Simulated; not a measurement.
# Cs_Ca in CaO (Fm-3m), charge 0

Aim: the structure, spin and electronic states of Cs_Ca in CaO (Fm-3m) with charge 0. The model is a cell of 54 host atoms with 1 Ca taken out and 1 Cs put in.

Calculated with an electronic-structure code; plane-wave PAW DFT, r2SCAN; relaxation and single points of a defect supercell.

## Step 1: The starting structure

The cell holds 54 atoms: 26 Ca, 27 O and 1 Cs. Cell: a = 10.173 Å, b = 10.173 Å, c = 10.173 Å, α = 60.0°, β = 60.0°, γ = 60.0°. It derives from CaO (space group Fm-3m). Nearest the centre at fractional (0.667, 0.667, 0.333): Cs51 at 0.00 Å, O28 at 2.40 Å, O44 at 2.40 Å, O32 at 2.40 Å, O34 at 2.40 Å, O46 at 2.40 Å, O50 at 2.40 Å, Ca21 at 3.39 Å.

The host's dielectric constants go in as inputs: 3.85 for the electrons alone, 16.67 with the ions, computed on the host (DFPT, PBEsol, on the r2SCAN cell), and a cell off the functional's own equilibrium shifts the ionic part.

The cell's shortest repeat is 10.2 Å.

Spin is on, and the cell's moment is fixed at 1 μB.

## Step 2: Relaxation, r2SCAN

Each atom starts 0.05 Å or so off its site in a random direction: a symmetric start keeps its symmetry, and would miss off-centre moves and Jahn–Teller distortions. Forces are taken at one point at (¼, ¼, ¼). The electron count is odd, so at least one spin is unpaired; this run locks the moment at 1 μB.

q0_M1.relax/input.yaml reads:

```yaml
crystal:
  lattice:
    - [0.0, 7.19307716, 7.19307716]
    - [7.19307716, 0.0, 7.19307716]
    - [7.19307716, 7.19307716, 0.0]
  atoms:
    - { symbol: Ca, position: [0.0, 0.0, 0.0] }
    - { symbol: O, position: [0.16666667, 0.16666667, 0.16666667] }
    - { symbol: Ca, position: [0.0, 0.0, 0.33333333] }
    - { symbol: O, position: [0.16666667, 0.16666667, 0.5] }
    - { symbol: Ca, position: [0.0, 0.0, 0.66666667] }
    - { symbol: O, position: [0.16666667, 0.16666667, 0.83333333] }
    - { symbol: Ca, position: [0.0, 0.33333333, 0.0] }
    - { symbol: O, position: [0.16666667, 0.5, 0.16666667] }
    - { symbol: Ca, position: [0.0, 0.33333333, 0.33333333] }
    - { symbol: O, position: [0.16666667, 0.5, 0.5] }
    - { symbol: Ca, position: [0.0, 0.33333333, 0.66666667] }
    - { symbol: O, position: [0.16666667, 0.5, 0.83333333] }
    - { symbol: Ca, position: [0.0, 0.66666667, 0.0] }
    - { symbol: O, position: [0.16666667, 0.83333333, 0.16666667] }
    - { symbol: Ca, position: [0.0, 0.66666667, 0.33333333] }
    - { symbol: O, position: [0.16666667, 0.83333333, 0.5] }
    - { symbol: Ca, position: [0.0, 0.66666667, 0.66666667] }
    - { symbol: O, position: [0.16666667, 0.83333333, 0.83333333] }
    - { symbol: Ca, position: [0.33333333, 0.0, 0.0] }
    - { symbol: O, position: [0.5, 0.16666667, 0.16666667] }
    - { symbol: Ca, position: [0.33333333, 0.0, 0.33333333] }
    - { symbol: O, position: [0.5, 0.16666667, 0.5] }
    - { symbol: Ca, position: [0.33333333, 0.0, 0.66666667] }
    - { symbol: O, position: [0.5, 0.16666667, 0.83333333] }
    - { symbol: Ca, position: [0.33333333, 0.33333333, 0.0] }
    - { symbol: O, position: [0.5, 0.5, 0.16666667] }
    - { symbol: Ca, position: [0.33333333, 0.33333333, 0.33333333] }
    - { symbol: O, position: [0.5, 0.5, 0.5] }
    - { symbol: Ca, position: [0.33333333, 0.33333333, 0.66666667] }
    - { symbol: O, position: [0.5, 0.5, 0.83333333] }
    - { symbol: Ca, position: [0.33333333, 0.66666667, 0.0] }
    - { symbol: O, position: [0.5, 0.83333333, 0.16666667] }
    - { symbol: Ca, position: [0.33333333, 0.66666667, 0.33333333] }
    - { symbol: O, position: [0.5, 0.83333333, 0.5] }
    - { symbol: Ca, position: [0.33333333, 0.66666667, 0.66666667] }
    - { symbol: O, position: [0.5, 0.83333333, 0.83333333] }
    - { symbol: Ca, position: [0.66666667, 0.0, 0.0] }
    - { symbol: O, position: [0.83333333, 0.16666667, 0.16666667] }
    - { symbol: Ca, position: [0.66666667, 0.0, 0.33333333] }
    - { symbol: O, position: [0.83333333, 0.16666667, 0.5] }
    - { symbol: Ca, position: [0.66666667, 0.0, 0.66666667] }
    - { symbol: O, position: [0.83333333, 0.16666667, 0.83333333] }
    - { symbol: Ca, position: [0.66666667, 0.33333333, 0.0] }
    - { symbol: O, position: [0.83333333, 0.5, 0.16666667] }
    - { symbol: Ca, position: [0.66666667, 0.33333333, 0.33333333] }
    - { symbol: O, position: [0.83333333, 0.5, 0.5] }
    - { symbol: Ca, position: [0.66666667, 0.33333333, 0.66666667] }
    - { symbol: O, position: [0.83333333, 0.5, 0.83333333] }
    - { symbol: Ca, position: [0.66666667, 0.66666667, 0.0] }
    - { symbol: O, position: [0.83333333, 0.83333333, 0.16666667] }
    - { symbol: Cs, position: [0.66666667, 0.66666667, 0.33333333] }
    - { symbol: O, position: [0.83333333, 0.83333333, 0.5] }
    - { symbol: Ca, position: [0.66666667, 0.66666667, 0.66666667] }
    - { symbol: O, position: [0.83333333, 0.83333333, 0.83333333] }
  host:
    repeats: [3, 3, 3]
    atoms:
      - { symbol: Ca, position: [0.0, 0.0, 0.0] }
      - { symbol: O, position: [0.5, 0.5, 0.5] }
basis:
  ecutwfc: 500
  xc_grid: 2
hamiltonian:
  xc: r2scan
  pseudopotentials: { kind: paw, paw: { folder: soft_1 } }
kpoints:
  mp_grid: { grid: [1, 1, 1], shift: [0.25, 0.25, 0.25] }
magnetization:
  spin_polarized: true
  initial_magnetization: 1
  spin_locking: { lock_magnetization: hard }
scf:
  occupations: { method: fixed }
  max_iter: 100
output:
  forces: true
  charged_corrections:
    epsilon: 3.85
    static_epsilon: 16.67
    defect_position: [0.666667, 0.666667, 0.333333]
relax:
  f_tol: 0.02
  max_steps: 80
  random_displacement: { amplitude: 0.05, seed: 9324 }
checkpoint:
  write: "../q0_M1.relax.run"
  compress: false
  write_wavefunctions: true
  write_every: 100000
```

Started as:

```
$ dft run input.yaml --threads 4 --pin off --max-ram 15073MiB --backend cpu --events-out ev --progress --plain --runs-dir out
```

Numbers of over 12 decimals in the logs are rounded to 6 here.

What it wrote:

```text
[... repeated set-up lines and file paths are left out, and long positions are rounded to six places ...]
Warning: This run holds its total moment fixed (magnetization.spin_locking.lock_magnetization: hard) and mixes its density by anderson or broyden (scf.mixing.algorithm, typed or taken by auto). [...]
Engine: dft, aarch64-unknown-linux-gnu
Pseudopotentials: kind: paw
Pseudopotential: Ca, paw, valence charge 10, recommended cutoff 500 eV (meta_gga), soft_1/Ca.paw
Pseudopotential: O, paw, valence charge 6, recommended cutoff 500 eV (meta_gga), soft_1/O.paw
Pseudopotential: Cs, paw, valence charge 9, recommended cutoff 500 eV (meta_gga), soft_1/Cs.paw
Functional definition: r2SCAN
  parameter k0 = 0.174
  parameter k1 = 0.065
  parameter a1 = 4.9479
  exchange = r2scan_x(k0 = k0, k1 = k1, a1 = a1)
  correlation = r2scan_c
Crystal: 54 atoms, lattice volume = 744.345 Å³
Basis set: ecut = 500 eV, 18883 PW (Γ), exchange–correlation on 150×150×150 points (8 copies of the dense FFT grid, shifted against one another)
Bands: 270, of which v1, the nominal top of the filled ones, is band 216 counted from 1 (215 counted from 0)
Symmetry: 1 space group operations
k-points: 1
Non-local potential: Ca, projectors of the file, l = 0: 3, l = 1: 2, l = 2: 2
Non-local potential: O, projectors of the file, l = 0: 2, l = 1: 2, l = 2: 1
Non-local potential: Cs, projectors of the file, l = 0: 3, l = 1: 2, l = 2: 2, l = 3: 2
PAW form: soft (Blöchl's): semilocal exchange-correlation on the pseudo side does not see the compensation charge
PAW frozen core: Ca, regenerated for the run's functional (the file was generated under x = pbe(κ = 0.804, μ = 0.219515), c = pbe(β = 0.066725))
PAW frozen core: O, regenerated for the run's functional (the file was generated under x = pbe(κ = 0.804, μ = 0.219515), c = pbe(β = 0.066725))
PAW frozen core: Cs, regenerated for the run's functional (the file was generated under x = pbe(κ = 0.804, μ = 0.219515), c = pbe(β = 0.066725))
PAW one-centre angular grid: Ca, 302 points (default); XC on 160 Gauss nodes
PAW one-centre angular grid: O, 302 points (default); XC on 160 Gauss nodes
PAW one-centre angular grid: Cs, 302 points (default); XC on 160 Gauss nodes
Initial density: superposition of atomic densities (chi_scale 0.1, normalization cell, long waves kept (reshape's long-wave potential 0.04 eV rms))
Starting moments: Σ|m| = 1 μB on 54 of 54 sites
Initial wavefunctions: pseudopotential atomic-orbital guess
Functional: x = r2scan, c = r2scan; τ floored in thin density (d = 2e-4 eV/Å³)
SCF iter   1: F=—  HF=-68497.529931 eV  |F-HF|=—  |Δ(HF+E_count)|=         —  Δρ=4.43e-2 (↑4.21e-2 ↓4.43e-2)  dr2=4.70e1  dr2_τ=3.14e-1  dr2_m=2.43e-1  M=1.000 μB ∫|m|=1.087 μB  β_m=1.20  ethr=3.10e-3  ⟨swp⟩=5.0  Hψ=1661  notcnv=0  defer=108
preconditioner: auto → Resta (q_TF=auto, 2.491 Å⁻¹)  ε∞=3.1  [insulator: Δε(μ)=0.036 eV  Ē_g=18.266 eV  n_scr=180 (ndim 8)  ℏωp=26.5 eV  f_vac=0.000  ε∞_Penn≈3.1]
spin=Collinear: Resta preconditioning applied to the charge; magnetization (m = ρ↑ − ρ↓) channel mixes plain (no charge-response kernel on spin).
SCF iter   2: F=—  HF=-68493.110365 eV  |F-HF|=—  |Δ(HF+E_count)|=    4.42e0  Δρ=1.89e-2 (↑1.89e-2 ↓1.87e-2)  dr2=1.05e1  dr2_τ=2.04e-1  dr2_m=1.42e-2  M=1.000 μB ∫|m|=1.138 μB  β_m=1.20  ethr=3.10e-3  ⟨swp⟩=6.5  Hψ=1114  notcnv=0  defer=103  κ⁻¹=1.0e0(r=1)
SCF iter   3: F=—  HF=-68493.058192 eV  |F-HF|=—  |Δ(HF+E_count)|=   5.22e-2  Δρ=1.71e-2 (↑1.17e-2 ↓1.71e-2)  dr2=5.90e0  dr2_τ=7.56e-2  dr2_m=2.56e-1  M=1.000 μB ∫|m|=1.188 μB  β_m=1.20  ethr=2.44e-3  ⟨swp⟩=3.0  Hψ=768  notcnv=0  defer=104  κ⁻¹=9.0e-2(r=2)
SCF iter   4: F=—  HF=-68493.596030 eV  |F-HF|=—  |Δ(HF+E_count)|=   5.38e-1  Δρ=1.08e-2 (↑9.40e-3 ↓1.08e-2)  dr2=2.85e0  dr2_τ=3.87e-2  dr2_m=8.41e-2  M=1.000 μB ∫|m|=1.190 μB  β_m=1.20  ethr=1.37e-3  ⟨swp⟩=2.0  Hψ=709  notcnv=0  defer=103  κ⁻¹=5.8e-2(r=3)
SCF iter   5: F=—  HF=-68494.172640 eV  |F-HF|=—  |Δ(HF+E_count)|=   5.77e-1  Δρ=2.11e-2 (↑6.00e-3 ↓2.11e-2)  dr2=3.93e0  dr2_τ=1.05e-1  dr2_m=8.32e-1  M=1.000 μB ∫|m|=1.286 μB  β_m=1.20  ethr=6.62e-4  ⟨swp⟩=2.5  Hψ=829  notcnv=0  defer=104  κ⁻¹=5.6e-2(r=4)
SCF iter   6: F=—  HF=-68494.385100 eV  |F-HF|=—  |Δ(HF+E_count)|=   2.12e-1  Δρ=1.64e-2 (↑3.89e-3 ↓1.64e-2)  dr2=2.58e0  dr2_τ=5.40e-2  dr2_m=4.44e-1  M=1.000 μB ∫|m|=1.245 μB  β_m=1.20  ethr=6.62e-4  ⟨swp⟩=2.0  Hψ=693  notcnv=0  defer=104  κ⁻¹=5.0e-3(r=5)
SCF iter   7: F=—  HF=-68494.492900 eV  |F-HF|=—  |Δ(HF+E_count)|=   1.08e-1  Δρ=1.73e-2 (↑2.38e-3 ↓1.73e-2)  dr2=2.83e0  dr2_τ=5.52e-2  dr2_m=5.00e-1  M=1.000 μB ∫|m|=1.266 μB  β_m=1.20  ethr=5.99e-4  ⟨swp⟩=2.0  Hψ=723  notcnv=0  defer=103  κ⁻¹=2.5e-3(r=6)
SCF iter   8: F=—  HF=-68494.439752 eV  |F-HF|=—  |Δ(HF+E_count)|=   5.31e-2  Δρ=1.43e-2 (↑2.17e-3 ↓1.43e-2)  dr2=1.99e0  dr2_τ=3.53e-2  dr2_m=3.36e-1  M=1.000 μB ∫|m|=1.234 μB  β_m=1.20  ethr=5.99e-4  ⟨swp⟩=1.5  Hψ=508  notcnv=0  defer=101  κ⁻¹=4.5e-4(r=7)
SCF iter   9: F=—  HF=-68494.397327 eV  |F-HF|=—  |Δ(HF+E_count)|=   4.24e-2  Δρ=5.53e-3 (↑1.85e-3 ↓5.53e-3)  dr2=2.99e-1  dr2_τ=4.86e-3  dr2_m=4.30e-2  M=1.000 μB ∫|m|=1.175 μB  β_m=1.20  ethr=4.61e-4  ⟨swp⟩=2.0  Hψ=445  notcnv=0  defer=101  κ⁻¹=2.0e-4(r=8)
SCF iter  10: F=—  HF=-68494.423670 eV  |F-HF|=—  |Δ(HF+E_count)|=   2.63e-2  Δρ=5.37e-3 (↑1.59e-3 ↓5.37e-3)  dr2=2.77e-1  dr2_τ=5.21e-3  dr2_m=4.42e-2  M=1.000 μB ∫|m|=1.185 μB  β_m=1.20  ethr=6.95e-5  ⟨swp⟩=4.0  Hψ=888  notcnv=0  defer=105  κ⁻¹=3.0e-4(r=8)
SCF iter  11: F=—  HF=-68494.422771 eV  |F-HF|=—  |Δ(HF+E_count)|=   8.99e-4  Δρ=4.00e-3 (↑8.86e-4 ↓4.00e-3)  dr2=1.67e-1  dr2_τ=2.80e-3  dr2_m=2.39e-2  M=1.000 μB ∫|m|=1.181 μB  β_m=1.20  ethr=6.44e-5  ⟨swp⟩=2.0  Hψ=719  notcnv=0  defer=105  κ⁻¹=2.8e-4(r=8)
SCF iter  12: F=—  HF=-68494.422754 eV  |F-HF|=—  |Δ(HF+E_count)|=   1.70e-5  Δρ=3.23e-3 (↑4.03e-4 ↓3.23e-3)  dr2=9.89e-2  dr2_τ=1.77e-3  dr2_m=1.75e-2  M=1.000 μB ∫|m|=1.192 μB  β_m=1.20  ethr=3.88e-5  ⟨swp⟩=2.0  Hψ=719  notcnv=0  defer=105  κ⁻¹=2.4e-4(r=8)
SCF iter  13: F=—  HF=-68494.419445 eV  |F-HF|=—  |Δ(HF+E_count)|=   3.31e-3  Δρ=1.22e-3 (↑2.34e-4 ↓1.22e-3)  dr2=1.49e-2  dr2_τ=2.76e-4  dr2_m=2.58e-3  M=1.000 μB ∫|m|=1.187 μB  β_m=1.20  ethr=2.29e-5  ⟨swp⟩=3.0  Hψ=515  notcnv=0  defer=105  κ⁻¹=1.1e-4(r=8)
SCF iter  14: F=—  HF=-68494.419345 eV  |F-HF|=—  |Δ(HF+E_count)|=   1.00e-4  Δρ=3.26e-4 (↑1.20e-4 ↓3.26e-4)  dr2=1.18e-3  dr2_τ=1.98e-5  dr2_m=1.38e-4  M=1.000 μB ∫|m|=1.183 μB  β_m=1.20  ethr=3.45e-6  ⟨swp⟩=3.0  Hψ=719  notcnv=0  defer=105  κ⁻¹=1.2e-5(r=8)
[...]
SCF iter   6: F=—  HF=-68496.838795 eV  |F-HF|=—  |Δ(HF+E_count)|=   2.57e-5  Δρ=2.54e-4 (↑1.47e-5 ↓2.54e-4)  dr2=7.31e-4  dr2_τ=1.14e-5  dr2_m=1.06e-4  M=1.000 μB ∫|m|=1.193 μB  β_m=1.20  ethr=6.54e-7  ⟨swp⟩=1.0  Hψ=444  notcnv=0  defer=96  κ⁻¹=1.6e-5(r=5)
SCF iter   7: F=—  HF=-68496.838773 eV  |F-HF|=—  |Δ(HF+E_count)|=   2.21e-5  Δρ=1.10e-4 (↑9.44e-6 ↓1.10e-4)  dr2=1.32e-4  dr2_τ=2.15e-6  dr2_m=2.10e-5  M=1.000 μB ∫|m|=1.193 μB  β_m=1.20  ethr=1.70e-7  ⟨swp⟩=1.0  Hψ=444  notcnv=0  defer=96  κ⁻¹=5.1e-6(r=6)
SCF iter   8: F=—  HF=-68496.838779 eV  |F-HF|=—  |Δ(HF+E_count)|=   5.77e-6  Δρ=2.24e-5 (↑4.55e-6 ↓2.24e-5)  dr2=5.36e-6  dr2_τ=8.72e-8  dr2_m=7.39e-7  M=1.000 μB ∫|m|=1.193 μB  β_m=1.20  ethr=3.07e-8  ⟨swp⟩=1.0  Hψ=444  notcnv=0  defer=96  κ⁻¹=5.2e-7(r=7)
SCF iter   9: F=—  HF=-68496.840217 eV  |F-HF|=—  |Δ(HF+E_count)|=   1.44e-3  Δρ=2.38e-5 (↑2.25e-6 ↓2.38e-5)  dr2=5.71e-6  dr2_τ=9.16e-8  dr2_m=8.99e-7  M=1.000 μB ∫|m|=1.193 μB  β_m=1.20  ethr=1.24e-9  ⟨swp⟩=2.0  Hψ=469  notcnv=0  defer=96  κ⁻¹=2.3e-7(r=8)
SCF iter  10: F=—  HF=-68496.840217 eV  |F-HF|=—  |Δ(HF+E_count)|=   3.27e-8  Δρ=1.46e-5 (↑8.41e-7 ↓1.46e-5)  dr2=2.21e-6  dr2_τ=3.71e-8  dr2_m=3.59e-7  M=1.000 μB ∫|m|=1.193 μB  β_m=1.20  ethr=1.24e-9  ⟨swp⟩=1.5  Hψ=445  notcnv=0  defer=96  κ⁻¹=1.7e-7(r=8)
SCF iter  11: F=—  HF=-68496.840217 eV  |F-HF|=—  |Δ(HF+E_count)|=   2.01e-8  Δρ=1.94e-6 (↑4.16e-7 ↓1.94e-6)  dr2=3.19e-8  dr2_τ=6.73e-10  dr2_m=6.03e-9  M=1.000 μB ∫|m|=1.193 μB  β_m=1.20  ethr=2.32e-11  ⟨swp⟩=2.0  Hψ=1423  notcnv=0  κ⁻¹=5.4e-8(r=8)
SCF iter  12: F=—  HF=-68496.840217 eV  |F-HF|=—  |Δ(HF+E_count)|=   1.05e-9  Δρ=9.38e-7 (↑2.88e-7 ↓9.38e-7)  dr2=7.61e-9  dr2_τ=1.53e-10  dr2_m=1.16e-9  M=1.000 μB ∫|m|=1.193 μB  β_m=1.20  ethr=7.39e-12  ⟨swp⟩=2.5  Hψ=928  notcnv=0  κ⁻¹=1.0e-7(r=8)
SCF iter  13: F=-68496.840217 eV  HF=-68496.840217 eV  |F-HF|=1.86e-9  |Δ(HF+E_count)|=  3.64e-10  Δρ=5.75e-7 (↑1.74e-7 ↓5.75e-7)  dr2=3.10e-9  dr2_τ=6.12e-11  dr2_m=4.81e-10  M=1.000 μB ∫|m|=1.193 μB  ethr=1.77e-12  ⟨swp⟩=2.0  Hψ=977  notcnv=0
SCF 10 converged in 13 iterations: F = -68496.840217 eV  dr2 = 3.10e-9
relax step  10: F+E_penalty+E_count = -68496.84021670 eV  Δ(F+E_penalty+E_count) = -1.096e-5 eV  max|allowed force component| = 1.380e-3 eV/Å  Δτ_max = 0.0010 Å  (13 SCF iters, accepted)
NSCF: frozen V_eff on 1 k-points
the band table was solved once a step of the walk had ended and its energy, with any forces and stress, was formed, with the checks that follow a solve (2468 applications of the Hamiltonian). They found nothing against the state; [...]
iter 1 solved again at ethr=1.00e-12 eV; its pass at ethr=3.10e-3 eV (dr2=3.39e-9 eV) is discarded
SCF iter   1: F=—  HF=-68496.840217 eV  |F-HF|=—  |Δ(HF+E_count)|=         —  Δρ=5.75e-7 (↑1.74e-7 ↓5.75e-7)  dr2=3.11e-9  dr2_τ=6.12e-11  dr2_m=4.81e-10  M=1.000 μB ∫|m|=1.193 μB  β_m=1.20  ethr=1.00e-12  ⟨swp⟩=2.0  Hψ=1922  notcnv=0
SCF iter   2: F=—  HF=-68496.840217 eV  |F-HF|=—  |Δ(HF+E_count)|=  1.02e-10  Δρ=7.21e-7 (↑2.06e-7 ↓7.21e-7)  dr2=3.70e-9  dr2_τ=1.39e-10  dr2_m=1.15e-9  M=1.000 μB ∫|m|=1.193 μB  β_m=1.20  ethr=1.00e-12  ⟨swp⟩=2.0  Hψ=927  notcnv=0  κ⁻¹=1.0e0(r=1)
SCF iter   3: F=—  HF=-68496.840217 eV  |F-HF|=—  |Δ(HF+E_count)|=  2.18e-10  Δρ=6.41e-7 (↑1.27e-7 ↓6.41e-7)  dr2=4.29e-9  dr2_τ=7.74e-11  dr2_m=6.90e-10  M=1.000 μB ∫|m|=1.193 μB  β_m=1.20  ethr=1.00e-12  ⟨swp⟩=2.0  Hψ=847  notcnv=0  κ⁻¹=1.4e-2(r=2)
SCF iter   4: F=-68496.840217 eV  HF=-68496.840217 eV  |F-HF|=2.18e-9  |Δ(HF+E_count)|=  1.46e-11  Δρ=5.94e-7 (↑1.08e-7 ↓5.94e-7)  dr2=3.29e-9  dr2_τ=5.80e-11  dr2_m=5.35e-10  M=1.000 μB ∫|m|=1.193 μB  ethr=1.00e-12  ⟨swp⟩=2.0  Hψ=838  notcnv=0
SCF 11 converged in 4 iterations: F = -68496.840217 eV  dr2 = 3.29e-9
NSCF: frozen V_eff on 1 k-points
the band table was solved once a step of the walk had ended and its energy, with any forces and stress, was formed, with the checks that follow a solve (1771 applications of the Hamiltonian). They found nothing against the state; [...]
SCF converged after 4 iterations
Stability not checked: this state was not tested for a lower state beside it, because the mixer in use, unlike msr1, does not test its closes by its own steps (another_mixer; see scf.mixing.algorithm and scf.lower_state_search)
Magnetization: 1.0000 μB (216.0000 up, 215.0000 down)
Absolute magnetization: 1.1946 μB (∫|ρ↑−ρ↓|, with the PAW one-centre terms)
Spin contamination: 0.0040 ħ² per cell (⟨S²⟩ above its minimum at these occupations)
Per-site moments (μB) at R_I (Å): [(0.00374001, 0.912772), (0.000711684, 0.978889), (-5.268259689775741e-5, 0.986962), [... 51 left out ...]
Free energy (F): -68496.840217 eV
Harris-Foulkes:  -68496.840217 eV  (|F-HF|=2.18e-9)
Internal energy: -68496.840217 eV  (E = F + TS)
E sigma→0 (E₀):  -68496.840217 eV
Fermi energy:    8.037763 (↑ 7.655250, ↓ 8.037763) eV
--- Per-component energies (eV) ---
  E_band       = -2849.828777
  E_kinetic    = 11429.140208
  E_local      = -23592.327447  (includes V_loc(G=0)·N_el)
  E_nonlocal   = 3750.839353
  E_hartree    = 7897.788303
  E_xc         = -5450.906352
  E_vxc        = -7673.083786  (∫ρ·V_xc dr)
  E_paw        = -32182.935499  (= ΣΔE_a)
  E_vpaw       = -3028.509858  (= ΣTr[D̂ρ^β])
  E_aug_tail   = 0.007147  (compensation charges beyond the density's cutoff)
  E_vtau       = 468.529005  (kinetic-family band-sum trace: ∫τ·v_τ [+ j·A + Jᵃ·Aᵃ] dr)
  E_ewald      = -30341.896095
  E_core_change = -6.549834  (= ΣΔE_core)
  E_smearing   = -0.000000  (= −TS)
  E_closure    = -0.000000  (closes the sum)
  Σ components = -68496.840217   (vs F -68496.840217, Δ=0.00e0)
--- Forces (eV/Å), atoms counted from 1 ---
  atom   1  Ca    -0.00085090    -0.00065062     0.00095048
  atom   2  O     -0.00093278    -0.00059876     0.00026739
  [... 25 atoms left out ...]
  atom  28  O     -0.00067385    -0.00069669    -0.00061278
  [... 3 atoms left out ...]
  atom  32  O     -0.00062132    -0.00187192     0.00044195
  atom  33  Ca    -0.00050042     0.00035368     0.00089592
  atom  34  O      0.00013518    -0.00066591    -0.00032008
  atom  35  Ca    -0.00172148    -0.00074024    -0.00002831
  [... 8 atoms left out ...]
  atom  44  O     -0.00192931    -0.00018324     0.00071937
  atom  45  Ca    -0.00075671     0.00004304    -0.00012070
  atom  46  O     -0.00119892     0.00032145     0.00076659
  [... 3 atoms left out ...]
  atom  50  O     -0.00153782    -0.00058689     0.00073644
  atom  51  Cs    -0.00111884    -0.00025657    -0.00046643
  [... 3 atoms left out ...]
  max |Σ_I F_I| component: 5.51e-2 eV/Å
--- Band table (eV) ---
  k-point 0 ↑: bands = ["-31.4452", "-31.4146", "-31.4121", "-31.3952", [... 262 left out ...] "16.0827", "16.0967", "16.1220", "16.1289"]
  k-point 0 ↓: bands = ["-31.4471", "-31.4170", "-31.4144", "-31.3970", [... 262 left out ...] "16.0875", "16.1040", "16.1286", "16.1369"]
--- Relaxed structure (10 steps of the walk, 10 accepted, 0 SCFs on fresh bases) ---
  F+E_penalty+E_count = -68496.84021670 eV   max|allowed force component| = 1.380e-3 eV/Å
  atoms:
    - { symbol: Ca, position: [0.003197, 0.002345, -0.003386] }
    - { symbol: O, position: [0.166950, 0.166117, 0.166874] }
    [... 25 atoms left out ...]
    - { symbol: O, position: [0.484969, 0.484142, 0.517018] }
    [... 3 atoms left out ...]
    - { symbol: O, position: [0.486198, 0.849741, 0.147181] }
    - { symbol: Ca, position: [0.331443, 0.667018, 0.331732] }
    - { symbol: O, position: [0.483698, 0.847398, 0.517625] }
    - { symbol: Ca, position: [0.330823, 0.666732, 0.669288] }
    [... 8 atoms left out ...]
    - { symbol: O, position: [0.850534, 0.485395, 0.147224] }
    - { symbol: Ca, position: [0.667860, 0.330620, 0.331752] }
    - { symbol: O, position: [0.848189, 0.482888, 0.517600] }
    [... 3 atoms left out ...]
    - { symbol: O, position: [0.849376, 0.848562, 0.147720] }
    - { symbol: Cs, position: [0.667137, 0.666400, 0.332451] }
    [... 3 atoms left out ...]
```

Wall time 7.2 min (4 threads of Arm Neoverse V2, shared host); peak memory 3.2 GiB; 28 min of CPU time.

(Continued in part 2 of 2.)

[Logs are printed without paths, hosts, clocks, repeated set-up lines and the standing remarks that a program may print on its own settings, such as how far it seeks lower states.]

[Hosts, paths, dates, database ids (printed as entryN), source tags and the programs' standing remarks are cut or masked in the printed files.]

[A defect's name tells the site on which it was built; relaxed atoms can leave that site.]

[For some hosts the program warned that the k-mesh of the response run may be too coarse for force constants and the static dielectric constant; such warnings are not shown here.]
